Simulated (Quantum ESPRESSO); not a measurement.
# How uniaxial strain moves the moments of HoS

Aim: follow moments and order energies of HoS with uniaxial strain.

Method: PBE with U = 4.8 eV on Ho f (atomic projectors); plane waves with SSSP 1.3 efficiency PBE potentials, no spin-orbit coupling, in Quantum ESPRESSO 7.5.

### 1. Set-up

It takes space group Fm-3m (No. 225, cubic). Conventional cell: a = 5.465 Å, b = 5.465 Å, c = 5.465 Å, α = 90.00°, β = 90.00°, γ = 90.00°. Nearest to Ho lie 6 S at 2.73 Å. Nearest to S lie 6 Ho at 2.73 Å. Farther neighbours and most contacts between anions are not listed.

The cell comes from the Crystallography Open Database.

### 2. Factor along z 0.94, ferro +

Lengths along Cartesian z scale by the factor. Atoms keep their fractional places. Seeded atoms are those given a starting moment.

Contents of pw.in:

```
&CONTROL
  calculation = 'scf'
  prefix = 'pwscf'
  outdir = './tmp'
  pseudo_dir = './pseudo'
  disk_io = 'nowf'
  tprnfor = .true.
  tstress = .true.
/
&SYSTEM
  ibrav = 0
  nat = 2
  ntyp = 2
  ecutwfc = 50
  ecutrho = 400
  nbnd = 22
  occupations = 'smearing'
  smearing = 'fd'
  degauss = 0.00073499
  nspin = 2
  starting_magnetization(1) = 0.1905
  starting_magnetization(2) = 0
/
&ELECTRONS
  conv_thr = 4d-09
  electron_maxstep = 150
  mixing_beta = 0.3
/
ATOMIC_SPECIES
Ho    164.9303 Ho.paw.z_21.atompaw.wentzcovitch.v1.2.upf
S      32.0600 s_pbe_v1.4.uspp.F.UPF
CELL_PARAMETERS angstrom
   0.0000000000    2.7325000000    2.5685500000
   2.7325000000    0.0000000000    2.5685500000
   2.7325000000    2.7325000000    0.0000000000
ATOMIC_POSITIONS crystal
Ho      0.0000000000    0.0000000000    0.0000000000
S       0.5000000000    0.5000000000    0.5000000000
K_POINTS automatic
8 8 8 0 0 0
HUBBARD {atomic}
U Ho-4f 4.8000
```

The run is started by

```console
$ OMP_NUM_THREADS=1 mpirun -n 2 pw.x -nk 2 -in pw.in > pw.out
```

The program printed:

```text
Program PWSCF v.7.5 starts

     file Ho.paw.z_21.atompaw.wentzcovitch.v1.2.upf: wavefunction(s)  6S 0P 5D 0D 4F 0F renormalized
     Message from routine setup:
     using ibrav=0 with symmetry is DISCOURAGED, use correct ibrav instead

     K-points division:     npool     =       2
     Subspace diagonalization in iterative solution of the eigenvalue problem:

     bravais-lattice index     =            0
     lattice parameter (alat)  =       7.0869  a.u.
     unit-cell volume          =     258.8421 (a.u.)^3
     number of atoms/cell      =            2
     number of atomic types    =            2
     number of electrons       =        27.00
     number of Kohn-Sham states=           22
     kinetic-energy cutoff     =      50.0000  Ry
     charge density cutoff     =     400.0000  Ry
     scf convergence threshold =      4.0E-09
     mixing beta               =       0.3000
     number of iterations used =            8  plain     mixing
     Exchange-correlation=  SLA  PW   PBX  PBC
                           (   1   4   3   4   0   0   0)
     Hubbard projectors: atomic
     Hubbard parameters of DFT+U (Dudarev formulation) in eV:
     U(Ho-4f) =  4.8000

     Internal variables: lda_plus_u =T, lda_plus_u_kind = 0

     Internal variables: orbital_resolved =F, hub_pot_fix =F, apply_U = F

     celldm(1)=   7.086852  celldm(2)=   0.000000  celldm(3)=   0.000000
     celldm(4)=   0.000000  celldm(5)=   0.000000  celldm(6)=   0.000000

     crystal axes: (cart. coord. in units of alat)
               a(1) = (   0.000000   0.728628   0.684910 )
               a(2) = (   0.728628   0.000000   0.684910 )
               a(3) = (   0.728628   0.728628   0.000000 )

     reciprocal axes: (cart. coord. in units 2 pi/alat)
               b(1) = ( -0.686222  0.686222  0.730023 )
               b(2) = (  0.686222 -0.686222  0.730023 )
               b(3) = (  0.686222  0.686222 -0.730023 )

     PseudoPot. # 1 for Ho read from file:
     Ho.paw.z_21.atompaw.wentzcovitch.v1.2.upf
     Pseudo is Projector augmented-wave + core cor, Zval = 21.0

     PseudoPot. # 2 for S  read from file:
     s_pbe_v1.4.uspp.F.UPF
     Pseudo is Ultrasoft + core correction, Zval =  6.0

     atomic species   valence    mass     pseudopotential
     Ho               21.00   164.93030     Ho( 1.00)
     S                 6.00    32.06000     S ( 1.00)

     Starting magnetic structure
     atomic species   magnetization
     Ho              0.191
     S               0.000

     16 Sym. Ops., with inversion, found

   Cartesian axes

     site n.     atom                  positions (alat units)
         1        Ho     tau(   1) = (   0.0000000   0.0000000   0.0000000  )
         2        S      tau(   2) = (   0.7286277   0.7286277   0.6849100  )

     number of k points=    59  Fermi-Dirac smearing, width (Ry)=  0.0007
                       cart. coord. in units 2pi/alat
        k(    1) = (   0.0000000   0.0000000   0.0000000), wk =   0.0019531
        k(    2) = (   0.0857777   0.0857777  -0.0912529), wk =   0.0156250
        k(    3) = (   0.1715554   0.1715554  -0.1825057), wk =   0.0156250
        k(    4) = (   0.2573331   0.2573331  -0.2737586), wk =   0.0156250
        k(    5) = (  -0.3431108  -0.3431108   0.3650115), wk =   0.0078125
        [... 54 further k-points ...]

     Dense  grid:    34955 G-vectors     FFT dimensions: (  45,  45,  48)

     Smooth grid:    12345 G-vectors     FFT dimensions: (  32,  32,  36)

     Generating pointlists ...
     new r_m :   0.2825 (alat units)  2.0022 (a.u.) for type    1
     new r_m :   0.2825 (alat units)  2.0022 (a.u.) for type    2

     Initial potential from superposition of free atoms

     starting charge      26.9957, renormalised to      27.0000

     STARTING HUBBARD OCCUPATIONS:

     =================== HUBBARD OCCUPATIONS ===================
     ------------------------ ATOM    1 ------------------------
     Tr[ns(  1)] (up, down, total) =   7.00000  3.00000 10.00000
     Atomic magnetic moment for atom   1 =   4.00000
     [... lines left out ...]
     Number of occupied Hubbard levels =   10.0000

     Atomic wfc used for Hubbard projectors are NOT orthogonalized

     Starting wfcs are   36 randomized atomic wfcs
     Checking if some PAW data can be deallocated...

     Self-consistent Calculation

     iteration #  1     ecut=    50.00 Ry     beta= 0.30
     Davidson diagonalization with overlap
     ethr =  1.00E-02,  avg # of iterations =  6.7

     =================== HUBBARD OCCUPATIONS ===================
     ------------------------ ATOM    1 ------------------------
     Tr[ns(  1)] (up, down, total) =   7.00831  4.06561 11.07391
     Atomic magnetic moment for atom   1 =   2.94270
     [... lines left out ...]
     Number of occupied Hubbard levels =   11.0739

     total energy              =    -853.48167559 Ry
     estimated scf accuracy    <       0.36008007 Ry

     total magnetization       =     3.03 Bohr mag/cell
     absolute magnetization    =     3.09 Bohr mag/cell

     iteration #  2     ecut=    50.00 Ry     beta= 0.30
     Davidson diagonalization with overlap
     ethr =  1.33E-03,  avg # of iterations =  2.5

     total energy              =    -853.63843902 Ry
     estimated scf accuracy    <       0.98526614 Ry

     total magnetization       =     4.43 Bohr mag/cell
     absolute magnetization    =     4.49 Bohr mag/cell

     [... further iterations left out ...]

     iteration # 24     ecut=    50.00 Ry     beta= 0.30
     Davidson diagonalization with overlap
     ethr =  2.18E-10,  avg # of iterations =  3.4

     total energy              =    -853.88220986 Ry
     estimated scf accuracy    <       0.00000007 Ry

     total magnetization       =     3.33 Bohr mag/cell
     absolute magnetization    =     3.42 Bohr mag/cell

     iteration # 25     ecut=    50.00 Ry     beta= 0.30
     Davidson diagonalization with overlap
     ethr =  2.18E-10,  avg # of iterations =  2.0

     Magnetic moment per site  (integrated on atomic sphere of radius R)
     atom   1 (R=0.283)  charge= 18.1188  magn=  3.3507
     atom   2 (R=0.283)  charge=  4.7328  magn= -0.0103

     End of self-consistent calculation

     =================== HUBBARD OCCUPATIONS ===================
     ------------------------ ATOM    1 ------------------------
     Tr[ns(  1)] (up, down, total) =   6.98488  3.62593 10.61081
     Atomic magnetic moment for atom   1 =   3.35894
     [... lines left out ...]
     Number of occupied Hubbard levels =   10.6108

     Number of k-points >= 100: set verbosity='high' to print the bands.

     the Fermi energy is    15.1035 ev

!    total energy              =    -853.88220997 Ry
     estimated scf accuracy    <          4.2E-10 Ry
     smearing contrib. (-TS)   =      -0.00004984 Ry
     internal energy E=F+TS    =    -853.88216012 Ry

     The total energy is F=E-TS. E is the sum of the following terms:
     one-electron contribution =    -197.31990204 Ry
     hartree contribution      =     110.67579843 Ry
     xc contribution           =     -39.40061243 Ry
     ewald contribution        =    -243.13711263 Ry
     Hubbard energy            =       0.06081007 Ry
     one-center paw contrib.   =    -484.76114153 Ry

     total magnetization       =     3.33 Bohr mag/cell
     absolute magnetization    =     3.42 Bohr mag/cell

     convergence has been achieved in  25 iterations

     Forces acting on atoms (cartesian axes, Ry/au):

     atom    1 type  1   force =     0.00000000    0.00000000    0.00000000
     atom    2 type  2   force =     0.00000000   -0.00000000    0.00000000

     Total force =     0.000000     Total SCF correction =     0.000000

     Computing stress (Cartesian axis) and pressure

          total   stress  (Ry/bohr**3)                   (kbar)     P=      176.10
   0.00069188   0.00000000  -0.00000000          101.78        0.00       -0.00
   0.00000000   0.00069188   0.00000000            0.00      101.78        0.00
  -0.00000000  -0.00000000   0.00220748           -0.00       -0.00      324.73

=------------------------------------------------------------------------------=
   JOB DONE.
=------------------------------------------------------------------------------=
```

It took 84 s on 2 MPI ranks of Intel Xeon 6975P-C (Granite Rapids), shared host; peak memory 0.56 GiB; 2.8 min of CPU time.

Spin moment in the atom's sphere by atom:

```
atom  spin moment in the atom's sphere (μB)
 Ho1                                   3.35
  S2                                  -0.01
```

Numbers from this step:

```
smearing term TS       : 6.78e-4 eV
pressure               : 17.61 GPa
magnetization          : 3.332 μB
absolute magnetization : 3.422 μB
final state            : ferromagnetic
```

### 3. Factor along z 0.94, antiferro q=(0,1/2,1/2) +-

The wavevector q is in fractions of the reciprocal vectors of the crystal's primitive cell, as the cells of these inputs are built from it; moments change sign between cells as cos(2π q·R).

Contents of pw.in:

```
&CONTROL
  calculation = 'scf'
  prefix = 'pwscf'
  outdir = './tmp'
  pseudo_dir = './pseudo'
  disk_io = 'nowf'
  tprnfor = .true.
  tstress = .true.
/
&SYSTEM
  ibrav = 0
  nat = 4
  ntyp = 3
  ecutwfc = 50
  ecutrho = 400
  nbnd = 36
  occupations = 'smearing'
  smearing = 'fd'
  degauss = 0.00073499
  nspin = 2
  starting_magnetization(1) = 0.1905
  starting_magnetization(2) = -0.1905
  starting_magnetization(3) = 0
/
&ELECTRONS
  conv_thr = 8d-09
  electron_maxstep = 150
  mixing_beta = 0.3
/
ATOMIC_SPECIES
Ho1   164.9303 Ho.paw.z_21.atompaw.wentzcovitch.v1.2.upf
Ho2   164.9303 Ho.paw.z_21.atompaw.wentzcovitch.v1.2.upf
S      32.0600 s_pbe_v1.4.uspp.F.UPF
CELL_PARAMETERS angstrom
   0.0000000000    2.7325000000    2.5685500000
   5.4650000000    0.0000000000    5.1371000000
   5.4650000000    2.7325000000    2.5685500000
ATOMIC_POSITIONS crystal
Ho1     0.0000000000    0.0000000000    0.0000000000
Ho2     0.0000000000    0.5000000000    0.0000000000
S       0.5000000000    0.0000000000    0.5000000000
S       0.5000000000    0.5000000000    0.5000000000
K_POINTS automatic
8 4 8 0 0 0
HUBBARD {atomic}
U Ho1-4f 4.8000
U Ho2-4f 4.8000
```

The program printed:

```text
     [... lines left out ...]
Program PWSCF v.7.5 starts
     [... lines left out ...]
     number of atoms/cell      =            4
     [... lines left out ...]
     number of electrons       =        54.00
     number of Kohn-Sham states=           36
     kinetic-energy cutoff     =      50.0000  Ry
     charge density cutoff     =     400.0000  Ry
     scf convergence threshold =      8.0E-09
     [... lines left out ...]
      8 Sym. Ops., with inversion, found
     [... lines left out ...]
     number of k points=    55  Fermi-Dirac smearing, width (Ry)=  0.0007
     [... lines left out ...]
     iteration # 66     ecut=    50.00 Ry     beta= 0.30
     [... lines left out ...]
[key lines of the parts left out:]
total energy              =   -1707.81087657 Ry
total magnetization       =     0.60 Bohr mag/cell
```

The job ended after 12 min (2 MPI ranks; peak memory 1.1 GiB).

Residual by cycle:

cycle, log10 residual and a bar:
```
        1        2.2 ####################
        7        3.1 ##############################
       13        2.6 ########################
       18        2.4 #####################
       24        2.3 #####################
       30        2.0 #################
       36        1.7 ##############
       42        1.7 ###############
       48        0.7 ####
       53        0.4 
       59        0.8 ####
       65        0.8 #####
```

The run was cut off at its time limit.

After 65 cycles the residual stands at 6.4.

### 4. Factor along z 0.94, no spin polarisation

Contents of pw.in:

```
&CONTROL
  calculation = 'scf'
  prefix = 'pwscf'
  outdir = './tmp'
  pseudo_dir = './pseudo'
  disk_io = 'nowf'
  tprnfor = .true.
  tstress = .true.
/
&SYSTEM
  ibrav = 0
  nat = 2
  ntyp = 2
  ecutwfc = 50
  ecutrho = 400
  nbnd = 20
  occupations = 'smearing'
  smearing = 'fd'
  degauss = 0.00073499
/
&ELECTRONS
  conv_thr = 4d-09
  electron_maxstep = 150
  mixing_beta = 0.3
/
ATOMIC_SPECIES
Ho    164.9303 Ho.paw.z_21.atompaw.wentzcovitch.v1.2.upf
S      32.0600 s_pbe_v1.4.uspp.F.UPF
CELL_PARAMETERS angstrom
   0.0000000000    2.7325000000    2.5685500000
   2.7325000000    0.0000000000    2.5685500000
   2.7325000000    2.7325000000    0.0000000000
ATOMIC_POSITIONS crystal
Ho      0.0000000000    0.0000000000    0.0000000000
S       0.5000000000    0.5000000000    0.5000000000
K_POINTS automatic
8 8 8 0 0 0
HUBBARD {atomic}
U Ho-4f 4.8000
```

The program printed:

```text
     [... lines left out ...]
Program PWSCF v.7.5 starts
     [... lines left out ...]
     number of atoms/cell      =            2
     [... lines left out ...]
     number of electrons       =        27.00
     number of Kohn-Sham states=           20
     kinetic-energy cutoff     =      50.0000  Ry
     charge density cutoff     =     400.0000  Ry
     scf convergence threshold =      4.0E-09
     [... lines left out ...]
     16 Sym. Ops., with inversion, found
     [... lines left out ...]
     number of k points=    59  Fermi-Dirac smearing, width (Ry)=  0.0007
     [... lines left out ...]
     iteration # 41     ecut=    50.00 Ry     beta= 0.30
     [... lines left out ...]
     Tr[ns(  1)] =  10.74915
     [... lines left out ...]
     the Fermi energy is    14.7621 ev
!    total energy              =    -853.58150326 Ry
     estimated scf accuracy    <          8.2E-11 Ry
     smearing contrib. (-TS)   =      -0.00038906 Ry
     [... lines left out ...]
     convergence has been achieved in  41 iterations
     [... lines left out ...]
     Total force =     0.000000     Total SCF correction =     0.000000
     [... lines left out ...]
          total   stress  (Ry/bohr**3)                   (kbar)     P=      180.48
     [... lines left out ...]
```

Elapsed: 70 s, on 2 MPI ranks; peak memory 0.49 GiB; 2.3 min of CPU time.

Numbers from this step:

- smearing term TS: 0.005293 eV
- pressure: 18.05 GPa
- final state: non-magnetic (no spin polarisation)

### 5. Factor along z 1.03, no spin polarisation

Changes to pw.in since step 4:

```diff
@@ -29,4 +29,4 @@
 CELL_PARAMETERS angstrom
-   0.0000000000    2.7325000000    2.5685500000
-   2.7325000000    0.0000000000    2.5685500000
+   0.0000000000    2.7325000000    2.8144750000
+   2.7325000000    0.0000000000    2.8144750000
    2.7325000000    2.7325000000    0.0000000000
```

The program printed:

```text
     [... lines left out ...]
Program PWSCF v.7.5 starts
     [... lines left out ...]
     number of atoms/cell      =            2
     [... lines left out ...]
     number of electrons       =        27.00
     number of Kohn-Sham states=           20
     kinetic-energy cutoff     =      50.0000  Ry
     charge density cutoff     =     400.0000  Ry
     scf convergence threshold =      4.0E-09
     [... lines left out ...]
     16 Sym. Ops., with inversion, found
     [... lines left out ...]
     number of k points=    59  Fermi-Dirac smearing, width (Ry)=  0.0007
     [... lines left out ...]
     iteration # 22     ecut=    50.00 Ry     beta= 0.30
     [... lines left out ...]
[key lines of the parts left out:]
total energy              =    -853.50871728 Ry
```

Wall time 38 s (2 MPI ranks); peak memory 0.52 GiB.

Residual by cycle:

cycle, log10 residual and a bar from the least value:
```
        1        1.5 ##############################
        3        0.4 ##########################
        5        0.4 ##########################
        6        0.3 ##########################
        8        0.1 #########################
       10       -0.8 #####################
       12       -0.8 ######################
       14       -2.7 ###############
       16       -3.0 ##############
       17       -4.2 ##########
       19       -5.2 ######
       21       -6.9
```

The run was cut off at its time limit.

After 21 cycles the residual stands at 1.3e-7.

### 6. Trends

The runs not shown differ from these in the moved quantity alone.

States, by row:

```
c axis        ferro +  antiferro q=(0,1/2,1/2) +-  no spin polarisation
  0.94  ferromagnetic                           -          non-magnetic
  0.97  ferromagnetic                           -          non-magnetic
     1              -                           -          non-magnetic
  1.03  ferromagnetic                           -                     -
  1.06  ferromagnetic                           -                     -
```

Table of largest site moment by c axis:

```
c axis (factor)  largest site moment (μB)
         0.9400                      3.35
         0.9700                      3.33
         1.0000                         -
         1.0300                      3.31
         1.0600                      3.29
```

Energy less that of the parallel start against c axis:

```
c axis (factor)  energy less that of the parallel start (meV a seeded atom)
         0.9400                                                        4091
         0.9700                                                        5375
         1.0000                                                           -
         1.0300                                                           -
         1.0600                                                           -
```

Table of energy over the lowest by c axis; values in meV an atom:

```
c axis (factor)  ferro +  no spin polarisation
         0.9400      168                  2214
         0.9700     74.6                  2762
         1.0000        -                  2722
         1.0300    0.651                     -
         1.0600        0                     -
```

### 7. What came out

```yaml
moment_parallel_start: 3.29 to 3.35 μB
states_met_from_these_starts: ferromagnetic
```

The moment of the parallel start goes from 3.35 μB at 0.94 to 3.29 μB at 1.06. The net moment of the cell goes from 3.33 to 3.26 μB. The radius of the spheres follows the nearest distance, so part of the change of the site moments is the spheres'. No run of the start antiferro q=(0,1/2,1/2) +- finished, so no opposed order was had. Dashes mark runs that did not finish or were not started for lack of time. Open 4f shells have many stationary orbital fillings, so the state need not be the lowest, and spin-only moments miss the orbital part. Degenerate orbitals of a corrected shell are partly filled. Whether a state of lower symmetry lies under this one was not tested; under a U it often does.

[Logs and program files are shortened in this print: banners, set-up blocks, solver, clock and traceback lines can be left out without a mark of their own.]

[Logs are printed without paths, hosts, clocks, repeated set-up lines and the standing remarks that a program may print on its own settings, such as how far it seeks lower states.]

[Hosts, paths, dates, database ids (printed as entryN), source tags and the programs' standing remarks are cut or masked in the printed files.]

[Where a cell is said to come from a database of computed structures, the database is the Materials Project.]
